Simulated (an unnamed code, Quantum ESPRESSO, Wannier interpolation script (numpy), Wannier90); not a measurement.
**MnPt3: cost and accuracy of the Hall conductivities**

Aim: repeat the whole chain for MnPt3 with tighter settings, and see what each step buys.

Main program and level: unnamed code; PBE, plane waves, spinors with spin–orbit coupling; Wannier interpolation.

## 1. Set-up

The structure is cubic, space group Pm-3m (No. 221). Conventional cell: a = 3.900 Å, b = 3.900 Å, c = 3.900 Å, α = 90.00°, β = 90.00°, γ = 90.00°. Mn has 12 Pt at 2.76 Å nearest. Nearest to Pt lie 4 Mn at 2.76 Å and 8 Pt at 2.76 Å. Farther neighbours are not listed.

The cell is taken from the Crystallography Open Database. 

## 2. SCF on spinors, the unnamed code

Without spin–orbit coupling the anomalous Hall conductivity of a collinear magnet vanishes, so the run uses two-component states. It also sets the energy scale for the windows of the Wannier step. With the coupling on, the direction of the moments lowers the symmetry and decides which components may be finite. A path through the zone is solved too, as a test for the model.

Starting order: parallel moments, majority spin along (0.00, 0.00, 1.00).

Input file input.yaml:

```yaml
crystal:
  lattice:
    - [3.9, 0.0, 0.0]
    - [0.0, 3.9, 0.0]
    - [0.0, 0.0, 3.9]
  atoms:
    - { symbol: Mn, position: [0.0, 0.0, 0.0], spin: 3.5, spin_axis: [0.0, 0.0, 1.0] }
    - { symbol: Pt, position: [0.0, 0.5, 0.5] }
    - { symbol: Pt, position: [0.5, 0.0, 0.5] }
    - { symbol: Pt, position: [0.5, 0.5, 0.0] }
kpoints:
  mp_grid: { grid: [5, 5, 5] }
  band_path:
    path:
      - [0.0, 0.0, 0.0]
      - [0.0, 0.5, 0.0]
      - [0.5, 0.5, 0.0]
      - [0.0, 0.0, 0.0]
      - [0.5, 0.5, 0.5]
      - [0.0, 0.5, 0.0]
    npoints: 15
scf:
  occupations: { method: fermi_dirac, width: 0.05 }
  n_extra_bands: 37
  max_iter: 120
hamiltonian:
  xc: pbe
  pseudopotentials: { kind: nc_fr }
magnetization:
  noncollinear: true
  spin_orbit: true
basis:
  ecutwfc: 910.0
output:
  write_bands: true
  eigenvalues: true
checkpoint:
  write: ck
```

Launch:

```sh
> dft run input.yaml --threads 8 --pin off --max-ram 16384MiB --backend cpu --events-out ev --progress --plain --runs-dir out
```

Numbers of over 12 decimals in the logs are rounded to 6 here.

The log of the run:

```text
Warning: basis.ecutwfc = 910 eV is below the records' recommended 1306.14654 eV, and the density's cutoff is lower with it unless basis.ecutrho_ratio is high enough to keep the records' density cutoff: compare with a run at a higher cutoff
scf.n_extra_bands = 37 over 69 filled bands (N_el = 69.0): the run solves 106 bands
Engine: dft, aarch64-unknown-linux-gnu
Pseudopotentials: kind: nc_fr
[...]
k-point 0: bands = [... 65 lower, 22.4017, 22.5291, 22.5358, 22.6598, 23.0122, 23.0500, 23.0973, 23.1521, ... 33 higher]
  k-point 1: bands = [... 65 lower, 21.5002, 21.6268, 21.7046, 21.7193, 22.2953, 22.3778, 23.3312, 23.4346, ... 33 higher]
  k-point 2: bands = [... 65 lower, 20.3685, 21.0708, 21.1260, 21.4460, 22.2269, 22.3538, 22.7459, 22.8006, ... 33 higher]
  k-point 17: bands = [... 65 lower, 21.1694, 21.2819, 21.3407, 21.7942, 21.9077, 22.6053, 22.7841, 22.8292, ... 33 higher]
[key lines of the parts left out:]
SCF converged after 13 iterations
Magnetization: |M| = 4.1344 μB,  M = (+0.0000, +0.0000, +4.1344) μB
Free energy (F): -13643.038557 eV
Fermi energy:    21.645474 eV
```

It took 95 s on 8 threads of Arm Neoverse N1, shared host; peak memory 2.8 GiB.

Numbers from this step:

| Item | Value |
| --- | --- |
| Fermi energy | 21.65 eV |
| magnetization | 4.134 μB |

The run ends ferromagnetic, in the typed pattern.

The cutoff lies under the one recommended for these potentials, to save time; total energies need not be converged at it.

## 3. Overlaps and projections

The dense sums are done on a tight-binding model made from this coarse mesh. The frozen window covers the Fermi energy, where the model has to be best; the outer window reaches high to give the trial orbitals states to project on.

Trial orbitals: Mn 4s, Mn 4p, Mn 3d, Pt 6s, Pt 6p and Pt 5d (72 spinor functions). The windows are counted from the Fermi energy of the run before: outer to 41.2 eV above it, frozen to 2.0 eV.

input.yaml, the sections that differ from step 2:

```yaml
kpoints:
  mp_grid: { grid: [5, 5, 5] }
checkpoint:
  read: ck
  post_process_only: true
output:
  wannier:
    kmesh: [3, 3, 3]
    projections:
      - { species: Mn, l: s, shell: 4 }
      - { species: Mn, l: p, shell: 4 }
      - { species: Mn, l: d, shell: 3 }
      - { species: Pt, l: s, shell: 6 }
      - { species: Pt, l: p, shell: 6 }
      - { species: Pt, l: d, shell: 5 }
    seedname: w
    disentanglement:
      window: [11.71, 62.86]
      frozen_window: [11.71, 23.65]
      conv_tol: 1.0e-07
      mix: 1.0
    minimise: true
    conv_tol: 1.0e-05
    max_iter: 1500
    write_tb: true
    ahc: { kmesh: [12, 12, 12], sigma_tolerance_s_per_cm: 10.0 }
# crystal, scf, hamiltonian, magnetization, basis: as in step 2
```

The log of the run:

```text
[...]
Mn: the file doesn't list 4p, so it is added from the neutral free atom
Pt: the file doesn't list 6p, so it is added from the neutral free atom
[...]
Crystal: 4 atoms, lattice volume = 59.319 Å³
Basis set: ecut = 910 eV, 3743 PW (Γ)
Bands: 106, of which v1, the nominal top of the filled ones, is band 69 counted from 1 (68 counted from 0)
Symmetry: 8 space group operations + 8 with time reversal
[...]
WARN: <dir> 1842 periodic images of 1812 elements of H(R) lie 4.88e-4 to 1.95e-3 Å beyond their element's nearest image, near the 9.77e-4 Å window within which an element is shared among its images; whether they share it moves the interpolated H(k) by 1.6e-1 eV (Frobenius norm, root mean square over the Brillouin zone); at the model's own mesh points H(k) does not change
[key lines of the parts left out:]
Magnetization: |M| = 4.1344 μB,  M = (-0.0000, +0.0000, +4.1344) μB
Free energy (F): -13643.038557 eV
Fermi energy:    21.645474 eV
```

The job ended after 13 min (8 threads; peak memory 4.2 GiB; 1.7 h of CPU time).

This step gave:

* gauge-invariant spread: 53.00 Å²
* total spread: 66.42 Å²
* line searches of the spread: 73
* subspace iterations: 64
* mean miss of frozen states between mesh points: 0.005117 eV

The run warns that some states missed the solver's threshold; the test on the path below shows whether that reached the model.

## 4. Interpolation on dense meshes

The Berry curvature peaks sharply where spin–orbit coupling splits states near the Fermi energy, so the sum is repeated on finer meshes, and a temperature smooths the occupation step.

A script picks the subspace from the projections, lowers the spread by a short descent, and takes spin and orbital operators from the orthonormalised projections. Pairs of states closer than 0.02 eV are damped in the spin and orbital sums (the key broadening serves the optics alone). Meshes are rounded to multiples of the Wannier mesh, and the results are averaged over the point group, which imposes its zeros and equalities. The tops of the windows are set anew from the energies on the Wannier mesh. Vectors are given as (σ_yz, σ_zx, σ_xy). The axis is that of the majority spin, which the programs print as a positive magnetization (up less down electrons); the magnetic moment of electrons points against their spin, so papers that count along it give the other sign.

Input file berry.in:

```
seed = w
model = projections
fermi_energy = 21.64547
temperature = 300
threads = 8
electrons = 37
moments = -0.000 0.000 3.483  -0.000 -0.000 0.130  0.000 -0.000 0.130  0.000 0.000 0.124
meshes = 21 21 21  42 42 42  63 63 63
reduce_mesh = true
outer_window = 11.71 62.27
frozen_window = 11.71 23.65
subspace_iterations = 15
spread_steps = 150
start = atomic
broadening = 0.1
plane = -0.5 -0.0 -0.5  1 0 0  0 0 1
plane_points = 61
node_window = 0.2
node_mesh = 10
tight_binding_limit = true
bands_file = bands.tsv
path = 0 0 0  0 0.5 0  0.5 0.5 0  0 0 0  0.5 0.5 0.5  0 0.5 0
check_window = 1.5
```

Launch:

```sh
> python berry.py berry.in
```

The log of the run:

```text
Wannier interpolation of Berry-phase quantities

 bands 176, functions 72, k-points 27 (3 3 3), neighbours 6
 states in the outer window: 132 to 142; frozen: 41 to 43
 subspace: Omega_I = 53.0039 A^2 after 15 iterations; least singular value of the projections 6.04e-02; spread descent 150 steps; share on the trial orbitals 0.9873
 total spread 66.4712 A^2
   n      centre (A)                     spread (A^2)
   1   -0.0164   -0.6095    0.0050     0.9426
   2   -0.6550    0.0023   -0.0007     0.9839
   3   -0.0063   -0.0052   -0.6110     0.9430
   4   -0.0004   -0.0002    0.6555     0.9835
   5    0.6108   -0.0169   -0.0057     0.9446
   6    0.6550   -0.0014    0.0000     0.9836
[...]
sums are averaged over 16 operations of the point group (8 with time reversal)
 Fermi level of the model for 37 electrons at 300 K: 21.6669 eV (+21 meV from the typed one)

 bands on the path within 1.5 eV of the Fermi level: miss against the run's own, r.m.s. 34.7 meV, largest 322 meV (1758 levels)
 model ready after 81 s

 anomalous Hall conductivity at the Fermi level (S/cm)
   mesh            T = 0: yz          zx          xy    |  T: yz          zx          xy       seconds   points summed
   21   21   21          0.0         0.0     -1221.0  |         0.0         0.0     -1331.0      43.4      9261
   42   42   42          0.0         0.0     -1374.0  |         0.0         0.0     -1392.2      35.5      7776
   63   63   63          0.0         0.0     -1342.7  |         0.0         0.0     -1362.5      89.3     19602
 mesh 21 21 21: spin Hall z:xy x:yz y:zx     736.6     -25.2     387.2; orbital    1351.3     898.9    1113.9; Nernst   0.000   0.000  -3.280
 mesh 42 42 42: spin Hall z:xy x:yz y:zx     803.0      10.3     422.7; orbital    1356.3     759.4    1090.3; Nernst   0.000   0.000  -1.992
 mesh 63 63 63: spin Hall z:xy x:yz y:zx     785.4      18.2     428.9; orbital    1339.0     886.3    1120.9; Nernst   0.000   0.000  -2.929
 without the off-diagonal position elements, mesh 42 42 42, at T:         0.0         0.0     -1391.5
 largest part removed by the averaging on the shifted mesh 21 21 21 (noise of model and mesh): ahc 35, shc 60, ohc 89

 at the Fermi level, T = 300 K: states below 37.000, density of states 3.323 /eV a cell
 anomalous Nernst conductivity yz zx xy (A/(m K)):     0.000     0.000    -2.929
 plasma energies xx yy zz (eV):    5.169    5.169    5.258
 spin moment of the model (muB):    0.000    0.000    4.198
 orbital moment about the atoms (muB):   0.0000   0.0000   0.0372
 spin Hall conductivity ((hbar/e) S/cm); rows current, columns field
   x         0.0        0.0        0.0
             0.0        0.0       18.2
             0.0     -428.9        0.0
   y         0.0        0.0      -18.2
             0.0        0.0        0.0
           428.9        0.0        0.0
   z         0.0      785.4        0.0
          -785.4        0.0        0.0
             0.0        0.0        0.0
 orbital (atom-centred) Hall conductivity ((hbar/e) S/cm); rows current, columns field
   x         0.0        0.0        0.0
             0.0        0.0      886.3
             0.0    -1120.9        0.0
   y         0.0        0.0     -886.3
             0.0        0.0        0.0
          1120.9        0.0        0.0
   z         0.0     1339.0        0.0
         -1339.0        0.0        0.0
             0.0        0.0        0.0
[...]
curvature map on 61 x 61 points: largest |Omega| x y z (A^2)     1225.5      200.5      960.9

 touching points of neighbouring bands within 0.2 eV: 28 found (55 s; the search isn't exhaustive)
    k (fractional)              lower band  E-EF (eV)  Chern number
   0.1499  -0.4722  -0.0885       38       0.034 line or unresolved
  -0.1424   0.4791   0.0914       38       0.058 line or unresolved
   0.0806   0.1911  -0.4959       38      -0.135 line or unresolved
   0.0140   0.0042   0.0000       30       0.191 line or unresolved
   0.0022   0.0010  -0.1935       34      -0.031 line or unresolved
   0.3218  -0.1734   0.0001       37       0.003 line or unresolved
   0.0066  -0.0079   0.0372       31       0.173 line or unresolved
  -0.3959  -0.3969   0.4939       37       0.158       -1
   0.0008   0.2119   0.0005       35      -0.048 line or unresolved
   0.2092   0.0014   0.0516       35      -0.051       +1
   0.4098  -0.4013  -0.4935       37       0.171 line or unresolved
  -0.4084   0.4476  -0.4973       37       0.186       +1
  -0.0227   0.0224   0.2219       35      -0.090       +1
  -0.3856   0.4998   0.3388       37       0.126       -1
  -0.4994  -0.3867   0.3404       37       0.129       -1
  -0.4936   0.4979  -0.3970       37       0.186       -1
  -0.0666  -0.0727   0.0516       32      -0.032 line or unresolved
   0.4044   0.4045  -0.4943       37       0.169 line or unresolved
   0.0310   0.1045   0.0003       33       0.193 line or unresolved
   0.2210  -0.0005   0.0090       36      -0.066       +1
   0.0190   0.2271   0.0009       36      -0.083 line or unresolved
   0.3244   0.1784  -0.0002       37      -0.023 line or unresolved
  -0.4928   0.4038  -0.4964       37       0.190 line or unresolved
  -0.4560  -0.4187   0.4965       37       0.189 line or unresolved
  -0.5000   0.3880   0.3430       37       0.134       -1
   0.3889  -0.4994   0.3442       37       0.136       -1
  -0.4877  -0.0957  -0.2022       38      -0.170 line or unresolved
  -0.0974   0.4998  -0.2027       38      -0.173 line or unresolved

 done after 367 s
```

Run time: 6.1 min. Hardware: 8 threads; peak memory 0.81 GiB; 31 min of CPU time.

Counting electrons on the dense mesh moves the Fermi energy by +21 meV from the typed one; the mesh and smearing of the self-consistent run and the miss of the model all enter. All sums of the script use the moved value.

The model follows the run's bands within 1.5 eV of the Fermi energy to 35 meV r.m.s. and 322 meV at worst, inside the 50 and 400 meV that were set as limits.

On the meshes from coarse to fine the Hall conductivity along the spin axis at 300 K reads -1331, -1392 and -1363 S/cm. The last step changes it by about 2 %, so at the Fermi energy the sum has settled for this model.

On the meshes from coarse to fine the spin Hall component z:xy at 300 K reads 737, 803 and 785 (hbar/e) S/cm. The last step changes it by about 2 %, so at the Fermi energy the sum has settled for this model.

T = 300 K, mesh [63, 63, 63]. Anomalous Hall conductivity, xy against shift of the Fermi energy, zero at the neutral filling:

shift of the Fermi energy (eV), anomalous Hall conductivity, xy (S/cm) and a bar from the least value:
```
    -1.50       1279 ##############################
    -1.40        730 #########################
    -1.30        399 ######################
    -1.20         11 ##################
    -1.10       -253 ################
    -1.00       -741 ###########
    -0.90       -996 #########
    -0.80      -1092 ########
    -0.65       -761 ###########
    -0.55      -1350 ######
    -0.45      -1824 #
    -0.35      -1705 ##
    -0.25      -1960 
    -0.15      -1957 
    -0.05      -1589 ###
     0.00      -1362 ######
     0.05      -1177 #######
     0.15       -824 ###########
     0.25       -582 #############
     0.35       -586 #############
     0.45       -480 ##############
     0.55       -298 ###############
     0.65       -273 ################
     0.80       -374 ###############
     0.90       -384 ###############
     1.00       -326 ###############
     1.10       -279 ################
     1.20       -239 ################
     1.30         50 ###################
     1.40        258 #####################
     1.50        235 ####################
```

T = 300 K, mesh [63, 63, 63]. The spin Hall conductivity, z:xy by shift of the Fermi energy, zero at the neutral filling:

shift of the Fermi energy (eV), spin Hall conductivity, z:xy ((hbar/e) S/cm) and a bar from the least value:
```
    -1.50       -211 
    -1.40       -143 ##
    -1.35       -181 #
    -1.25       -216 
    -1.20       -172 #
    -1.10        -74 ###
    -1.00         87 #######
    -0.95        237 ##########
    -0.85        561 ##################
    -0.75        536 #################
    -0.70        486 ################
    -0.60        593 ##################
    -0.55        785 #######################
    -0.45       1072 #############################
    -0.35       1115 ##############################
    -0.30       1073 #############################
    -0.20        979 ###########################
    -0.10        940 ##########################
    -0.05        872 #########################
     0.00        785 #######################
     0.05        722 #####################
     0.10        672 ####################
     0.20        508 ################
     0.30        466 ###############
     0.35        544 #################
     0.45        558 #################
     0.55        484 ################
     0.60        434 ###############
     0.70        371 #############
     0.75        342 #############
     0.85        280 ###########
     0.95        227 ##########
     1.00        203 #########
     1.10        175 #########
     1.20        142 ########
     1.25        146 ########
     1.35         84 #######
     1.40         -4 #####
     1.50         88 #######
```

## 5. The state with spin–orbit coupling, the unnamed code

The chain is run anew with the cutoff, the self-consistent mesh, the Wannier mesh and the top of the frozen window raised together, so their effects aren't told apart.

Starting order: parallel moments, majority spin along (0.00, 0.00, 1.00).

input.yaml, the sections that differ from step 3:

```yaml
kpoints:
  mp_grid: { grid: [6, 6, 6] }
  band_path:
    path:
      - [0.0, 0.0, 0.0]
      - [0.0, 0.5, 0.0]
      - [0.5, 0.5, 0.0]
      - [0.0, 0.0, 0.0]
      - [0.5, 0.5, 0.5]
      - [0.0, 0.5, 0.0]
    npoints: 15
basis:
  ecutwfc: 1040.0
output:
  write_bands: true
  eigenvalues: true
checkpoint:
  write: ck
# crystal, scf, hamiltonian, magnetization: as in step 3
```

Launch:

```sh
> dft run input.yaml --threads 8 --pin off --max-ram 16384MiB --backend cpu --events-out ev --progress --plain --runs-dir out
```

The log of the run:

```text
[...]
Crystal: 4 atoms, lattice volume = 59.319 Å³
Basis set: ecut = 1040 eV, 4553 PW (Γ)
Bands: 106, of which v1, the nominal top of the filled ones, is band 69 counted from 1 (68 counted from 0)
Symmetry: 8 space group operations + 8 with time reversal
[...]
k-points: 40 of 216 (time reversal used)
[...]
k-point 0: bands = [... 65 lower, 22.4232, 22.5448, 22.5449, 22.6652, 23.0072, 23.0470, 23.0959, 23.1552, ... 33 higher]
  k-point 1: bands = [... 65 lower, 21.7087, 21.8676, 21.8931, 22.0488, 22.3606, 22.4259, 23.4204, 23.5177, ... 33 higher]
  k-point 2: bands = [... 65 lower, 20.5884, 21.1480, 21.2237, 21.4604, 22.2641, 22.3589, 22.8925, 22.9713, ... 33 higher]
  k-point 39: bands = [... 65 lower, 21.2022, 21.2681, 21.5217, 21.5516, 21.5961, 21.6669, 21.9934, 22.0720, ... 33 higher]
[key lines of the parts left out:]
SCF converged after 14 iterations
Magnetization: |M| = 4.1287 μB,  M = (-0.0000, +0.0000, +4.1287) μB
Free energy (F): -13643.751305 eV
Fermi energy:    21.711274 eV
```

It took 3.1 min on 8 threads; peak memory 3.3 GiB.

Numbers from this step:

```
Fermi energy  : 21.71 eV
magnetization : 4.129 μB
```

The run ends ferromagnetic, in the typed pattern.

Against the run before, the free energy moves by -178 meV an atom.

## 6. Overlaps and projections

The Wannier step is made anew for this run.

Trial orbitals: Mn 4s, Mn 4p, Mn 3d, Pt 6s, Pt 6p and Pt 5d (72 spinor functions). The windows are counted from the Fermi energy of the run before: outer to 41.2 eV above it, frozen to 3.0 eV.

input.yaml, the sections that differ from step 5:

```yaml
kpoints:
  mp_grid: { grid: [6, 6, 6] }
checkpoint:
  read: ck
  post_process_only: true
output:
  wannier:
    kmesh: [4, 4, 4]
    projections:
      - { species: Mn, l: s, shell: 4 }
      - { species: Mn, l: p, shell: 4 }
      - { species: Mn, l: d, shell: 3 }
      - { species: Pt, l: s, shell: 6 }
      - { species: Pt, l: p, shell: 6 }
      - { species: Pt, l: d, shell: 5 }
    seedname: w
    disentanglement:
      window: [11.71, 62.93]
      frozen_window: [11.71, 24.71]
      conv_tol: 1.0e-07
      mix: 1.0
    minimise: true
    conv_tol: 1.0e-05
    max_iter: 1500
    write_tb: true
    ahc: { kmesh: [12, 12, 12], sigma_tolerance_s_per_cm: 50.0 }
# crystal, scf, hamiltonian, magnetization, basis: as in step 5
```

The log of the run:

```text
[...]
Mn: the file doesn't list 4p, so it is added from the neutral free atom
Pt: the file doesn't list 6p, so it is added from the neutral free atom
[...]
Crystal: 4 atoms, lattice volume = 59.319 Å³
Basis set: ecut = 1040 eV, 4553 PW (Γ)
Bands: 106, of which v1, the nominal top of the filled ones, is band 69 counted from 1 (68 counted from 0)
Symmetry: 8 space group operations + 8 with time reversal
[...]
k-point 0: bands = [... 65 lower, 22.4232, 22.5448, 22.5449, 22.6652, 23.0072, 23.0470, 23.0959, 23.1552, ... 33 higher]
  k-point 1: bands = [... 65 lower, 21.7087, 21.8676, 21.8931, 22.0488, 22.3606, 22.4259, 23.4204, 23.5177, ... 33 higher]
  k-point 2: bands = [... 65 lower, 20.5884, 21.1480, 21.2237, 21.4604, 22.2641, 22.3589, 22.8925, 22.9713, ... 33 higher]
  k-point 39: bands = [... 65 lower, 21.2022, 21.2681, 21.5217, 21.5516, 21.5961, 21.6669, 21.9934, 22.0720, ... 33 higher]
[...]
[key lines of the parts left out:]
Magnetization: |M| = 4.1287 μB,  M = (+0.0000, -0.0000, +4.1287) μB
Free energy (F): -13643.751305 eV
Fermi energy:    21.711274 eV
```

Run time: 11 min. Hardware: 8 threads; peak memory 5.3 GiB; 89 min of CPU time.

This step gave:

* gauge-invariant spread: 55.36 Å²
* total spread: 69.25 Å²
* line searches of the spread: 45
* subspace iterations: 97
* mean miss of frozen states between mesh points: 0.003282 eV

The run warns that some states missed the solver's threshold; the test on the path below shows whether that reached the model.

(Continued in part 2 of 3.)

[Logs and program files are shortened in this print: banners, set-up blocks, solver, clock and traceback lines can be left out without a mark of their own.]

[Logs are printed without paths, hosts, clocks, repeated set-up lines and the standing remarks that a program may print on its own settings, such as how far it seeks lower states.]

[Hosts, paths, dates, database ids (printed as entryN), source tags and the programs' standing remarks are cut or masked in the printed files.]

[Where a cell is said to come from a database of computed structures, the database is the Materials Project.]

[Lattice constants of own cells that a recipe calls measured were typed without a cited source.]

[This study's Quantum ESPRESSO runs used version 7.5.]
